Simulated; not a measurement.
# TePtSe (model structure): what the settings do to the optical spectrum

Settings are changed, step by step, from a base run on TePtSe (model structure). The cell was made here by substitution or stacking, whether or not such a phase is known.

Method: DFT, PBE, plane-wave PAW, default files, scalar-relativistic, independent-particle optical response without local fields.

## Step 1: Set-up

The cell holds 3 atoms: 1 Pt, 1 Te and 1 Se. Its edges and angles: a = 3.852 Å, b = 3.852 Å, c = 28.796 Å, α = 90.0°, β = 90.0°, γ = 120.0°. The Te of the upper face replaced by Se in a single layer of Te2Pt. Vacuum lies along c. The height across the vacuum is the one that the program set for its solve, not the one typed.

## Step 2: Relaxation

The structure was built or cut out here, so it is relaxed before any spectrum is computed.

This step: DFT, PBE, plane-wave PAW, default files, scalar-relativistic, relaxation.

input.yaml reads:

```yaml
crystal:
  lattice:
    - [3.85232524, 0.0, 0.0]
    - [-1.92616262, 3.33621152, 0.0]
    - [0.0, 0.0, 18.6005]
  atoms:
    - { symbol: Pt, position: [0.33333333, 0.66666667, 0.5] }
    - { symbol: Te, position: [0.66666667, 0.33333333, 0.43284462] }
    - { symbol: Se, position: [0.0, 0.0, 0.56715538] }
  periodic: [true, true, false]
kpoints:
  mp_grid: { grid: [8, 8, 1] }
scf:
  occupations: { method: fermi_dirac, width: 0.05 }
hamiltonian:
  xc: pbe
  pseudopotentials: { kind: paw }
output:
  forces: true
  stress: true
relax:
  f_tol: 0.02
  max_steps: 50
  cell: {}
```

Launch:

```
> dft run input.yaml --threads 4 --pin off --max-ram 8192MiB --backend cpu --events-out ev --progress --plain --runs-dir out
```

Numbers of over 12 decimals in the logs are rounded to 6 here.

Output:

```text
[...]
F+E_penalty+E_count = -24973.10939101 eV   max|allowed force component| = 4.149e-3 eV/Å   (the final SCF, on the basis selected at the relaxed cell)
  cell:  # Å, volume = 377.8493 Å³
    - [3.892460, 1.4852859394972103e-18, 0]
    - [-1.946230, 3.370969, 0]
    - [0, 0, 28.796495]
  atoms:
    - { symbol: Pt, position: [0.333333, 0.666667, 0.324341] }
    - { symbol: Te, position: [0.666667, 0.333333, 0.275463] }
    - { symbol: Se, position: [2.2805697084690296e-18, 0, 0.369090] }
[key lines of the parts left out:]
SCF converged after 8 iterations
Free energy (F): -24973.109391 eV
Fermi energy:    -4.743969 eV
P = ½ c Tr σ = 0.0114 N/m
```

The job ended after 11 s (4 threads of Intel Xeon 6975P-C (Granite Rapids), shared host; peak memory 0.74 GiB; 38 s of CPU time).

With the open boundary the program solves in a cell lengthened to 28.8 Å along the normal; volumes below are of that cell.

Step by step:

```csv
step,energy less that of the first step (eV),largest force component (eV/Å),volume (Å³)
1,0.0000,2.1355,370.10
2,-0.1752,0.8360,375.55
3,-0.2155,0.2525,374.99
4,-0.2192,0.0183,375.43
5,-0.2197,0.0338,377.24
6,-0.2198,0.0041,377.85
7*,-0.2201,0.0041,377.85
```

Relaxation steps marked * repeat the geometry before them on a plane-wave basis chosen anew for their cell, so energy and pressure can jump there.

The run keeps the 6 symmetry operations that it works with, so distortions that break them were not tested.

```csv
cell as run,before,after,change
a (Å),3.852,3.892,+1.0 %
b (Å),3.852,3.892,+1.0 %
```

The atoms that moved most (Å, along periodic axes as changes of fractional coordinates times the final cell, across vacuum about the mean position):

```csv
atom,dx,dy,dz,length
Te2,0.000,0.000,-0.119,0.119
Se3,0.000,0.000,0.079,0.079
Pt1,0.000,0.000,0.040,0.040
```

Final coordinates:

```xyz
3
Lattice="3.8925 0.0000 0.0000 -1.9462 3.3710 0.0000 0.0000 0.0000 28.7965" Properties=species:S:1:pos:R:3
Pt    0.0000    2.2473    9.3399
Te    1.9462    1.1237    7.9324
Se    0.0000    0.0000   10.6285
```

The relaxation ends with a largest force component of 0.0041 eV/Å.

## Step 3: Spectrum

With the density converged, the vertical transitions are summed over the zone.

This step: DFT, PBE, plane-wave PAW, default files, scalar-relativistic, independent-particle optical response without local fields.

input.yaml reads:

```yaml
crystal:
  lattice:
    - [3.8924600384, 0.0, 0.0]
    - [-1.9462300192, 3.3709692764, 0.0]
    - [0.0, 0.0, 28.7964945828]
  atoms:
    - { symbol: Pt, position: [0.3333333333, 0.6666666667, 0.3243405876] }
    - { symbol: Te, position: [0.6666666667, 0.3333333333, 0.2754630999] }
    - { symbol: Se, position: [0.0, 0.0, 0.3690902839] }
  periodic: [true, true, false]
kpoints:
  mp_grid: { grid: [8, 8, 1] }
scf:
  occupations: { method: fixed }
hamiltonian:
  xc: pbe
  pseudopotentials: { kind: paw }
output:
  optics:
    e_range: [0, 12]
    de: 0.05
    sigma: 0.1
    nscf_kmesh: { grid: [15, 15, 1] }
    bands: { spectra_wanted_up_to: 12 }
```

Output:

```text
[...]
Crystal: 3 atoms, lattice volume = 377.849 Å³
Basis set: ecut = 420 eV, 7441 PW (Γ)
Bands: 30, of which v1, the nominal top of the filled ones, is band 25 counted from 1 (24 counted from 0)
[...]
k-points: 10 of 64 (time reversal used)
[...]
SCF 1 converged in 13 iterations: F = -24973.109382 eV  dr2 = 5.27e-12
[...]
SCF converged after 13 iterations
Free energy (F): -24973.109382 eV
[...]
Fermi energy:    -5.247972 eV
[...]
(head of the table of spectra)
# eps_inf(xx yy zz) = 5.640128 5.640128 2.798767
# eps_inf_bands = all
# eps_inf_summed_bands(xx yy zz) = 5.602814 5.602814 2.759583
# eps_inf_completed(xx yy zz) = 5.640128 5.640128 2.798767
# k_sum = mesh_cells
# eps2_relative_error = 0.0011
# eps_inf_relative_error = 0.0038
# f_sum_n_eff(xx yy zz) = 22.028189 22.028189 21.731505 of n_electrons = 50.000000
# f_sum_n_eff_momentum_only(xx yy zz) = 16.788766 16.788766 16.526094
# n_bands = 71
# n_bands_set_by = photon_energy
# valid_up_to_ev = 17.968198
# evaluated_top_ev = 118.250000
# all_electron_strengths = true
# band_completion = completed
# lanczos_steps = 9
# wanted_up_to_ev = 12.000000
# change_inside_cells = 0.0004 (estimated)
```

Elapsed: 33 s, on 4 threads; peak memory 1.5 GiB; 2.1 min of CPU time.

This step gave:

```
static polarisability along x                         : 10.63 Å
onset (0.5 % absorbance, or the direct gap if higher) : 1.222 eV
strongest absorbance peak                             : 5.610 eV
peak absorbance                                       : 20.01 %
least direct gap on the mesh                          : 1.222 eV
bands summed                                          : 71
spectra valid up to                                   : 17.97 eV
program's estimate of the k-sum error in Im epsilon   : 0.11 %
electrons in the f-sum                                : 22.03
```

The absorbance of the free sheet, E ∥ x or y has structure finer than the step of the table below, so its rows give means over 0.25 eV, whole bins alone (the curve runs from 0 to 12 eV). Peaks (eV: height): 1.500: 16.9, 2.600: 16.1, 5.600: 20.0, 10.950: 12.8.

Absorbance of the free sheet, E ∥ x or y against photon energy; means over each step:

```csv
photon energy (eV),"absorbance of the free sheet, E ∥ x or y (%)"
0.75,0
1.00,0.402
1.25,8.54
1.50,15.7
1.75,14.8
2.00,12.2
2.25,9.45
2.50,14.1
2.75,13.3
3.00,10.1
3.25,9.48
3.50,9.98
3.75,6.86
4.00,6.90
4.25,5.73
4.50,5.53
4.75,7.74
5.00,9.34
5.25,13.9
5.50,17.9
5.75,16.3
6.00,14.6
6.25,13.5
6.50,10.9
6.75,7.96
7.00,5.34
7.25,5.30
7.50,5.51
7.75,4.75
8.00,5.01
8.25,5.20
8.50,5.62
8.75,6.73
9.00,8.03
9.25,8.05
9.50,6.89
9.75,7.25
10.00,8.32
10.25,10.4
10.50,9.82
10.75,9.53
11.00,11.5
11.25,9.72
11.50,9.69
11.75,7.47
```

## Step 4: Settings drawn wide

A run with unusual but legal settings.

Changes to input.yaml since step 3:

```diff
@@ -14,2 +14,4 @@
   occupations: { method: fixed }
+  algorithm: density_mixing
+  initial_density: { chi_scale: 0.3 }
 hamiltonian:
```

Output:

```text
[...]
Crystal: 3 atoms, lattice volume = 377.849 Å³
Basis set: ecut = 420 eV, 7441 PW (Γ)
Bands: 30, of which v1, the nominal top of the filled ones, is band 25 counted from 1 (24 counted from 0)
[...]
k-points: 10 of 64 (time reversal used)
[...]
SCF 1 converged in 20 iterations: F = -24973.109382 eV  dr2 = 4.19e-12
[...]
SCF converged after 20 iterations
Free energy (F): -24973.109382 eV
[...]
Fermi energy:    -5.247973 eV
[...]
(head of the table of spectra)
# eps_inf(xx yy zz) = 5.640128 5.640128 2.798768
# eps_inf_bands = all
# eps_inf_summed_bands(xx yy zz) = 5.602814 5.602814 2.759583
# eps_inf_completed(xx yy zz) = 5.640128 5.640128 2.798768
# k_sum = mesh_cells
# eps2_relative_error = 0.0011
# eps_inf_relative_error = 0.0038
# f_sum_n_eff(xx yy zz) = 22.028189 22.028189 21.731503 of n_electrons = 50.000000
# f_sum_n_eff_momentum_only(xx yy zz) = 16.788765 16.788765 16.526094
# n_bands = 71
# n_bands_set_by = photon_energy
# valid_up_to_ev = 17.968199
# evaluated_top_ev = 118.250000
# all_electron_strengths = true
# band_completion = completed
# lanczos_steps = 9
# wanted_up_to_ev = 12.000000
# change_inside_cells = 0.0004 (estimated)
```

Elapsed: 36 s, on 4 threads; peak memory 1.4 GiB.

The absorbance of the free sheet has structure finer than the step of the table below, so its rows give means over 0.25 eV, whole bins alone (the curve runs from 0 to 12 eV). Peaks (eV: height): base run 1.500: 16.9, 2.600: 16.1, 5.600: 20.0, 10.950: 12.8; settings drawn wide 1.500: 16.9, 2.600: 16.1, 5.600: 20.0, 10.950: 12.8.

The runs together. Table of absorbance of the free sheet by photon energy; means over each step:

```csv
photon energy (eV),base run (%),settings drawn wide (%)
0.75,0,0
1.00,0.402,0.402
1.25,8.54,8.54
1.50,15.7,15.7
1.75,14.8,14.8
2.00,12.2,12.2
2.25,9.45,9.45
2.50,14.1,14.1
2.75,13.3,13.3
3.00,10.1,10.1
3.25,9.48,9.48
3.50,9.98,9.98
3.75,6.86,6.86
4.00,6.90,6.90
4.25,5.73,5.73
4.50,5.53,5.53
4.75,7.74,7.74
5.00,9.34,9.34
5.25,13.9,13.9
5.50,17.9,17.9
5.75,16.3,16.3
6.00,14.6,14.6
6.25,13.5,13.5
6.50,10.9,10.9
6.75,7.96,7.96
7.00,5.34,5.34
7.25,5.30,5.30
7.50,5.51,5.51
7.75,4.75,4.75
8.00,5.01,5.01
8.25,5.20,5.20
8.50,5.62,5.62
8.75,6.73,6.73
9.00,8.03,8.03
9.25,8.05,8.05
9.50,6.89,6.89
9.75,7.25,7.25
10.00,8.32,8.32
10.25,10.4,10.4
10.50,9.82,9.82
10.75,9.53,9.53
11.00,11.5,11.5
11.25,9.72,9.72
11.50,9.69,9.69
11.75,7.47,7.47
```

The static polarisability stays at 10.6 Å, the least direct gap stays at 1.22 eV, the onset stays at 1.22 eV and the strongest peak stays at 5.61 eV, at about the same cost.

## Step 5: Results

| Item | Value |
| --- | --- |
| static polarisability along x | 10.6 Å |
| onset (0.5 % absorbance, or the direct gap if higher) | 1.22 eV |
| strongest absorbance peak | 5.61 eV |
| peak absorbance | 20.0 % |

What this shows: The static polarisability changes by under 1 % in “settings drawn wide”. Lines 0.1 eV wide carry a tail of absorption under the direct gap, past the threshold already at 1.06 eV. Excitons and phonon-assisted transitions are missing, and so are local fields; PBE gaps are as a rule too small, which pulls the onset down and the polarisability up. In the base run ε includes the program's bounded estimate of what the bands above those summed add. Spin-orbit coupling is left out although heavy atoms are present. In the base run the cell is 28.8 Å high, and the in-plane polarisability is (ε − 1) times that height over 4π; a run in another cell uses its own height.

[Logs are printed without paths, hosts, clocks, repeated set-up lines and the standing remarks that a program may print on its own settings, such as how far it seeks lower states.]

[Hosts, paths, dates, database ids (printed as entryN), source tags and the programs' standing remarks are cut or masked in the printed files.]
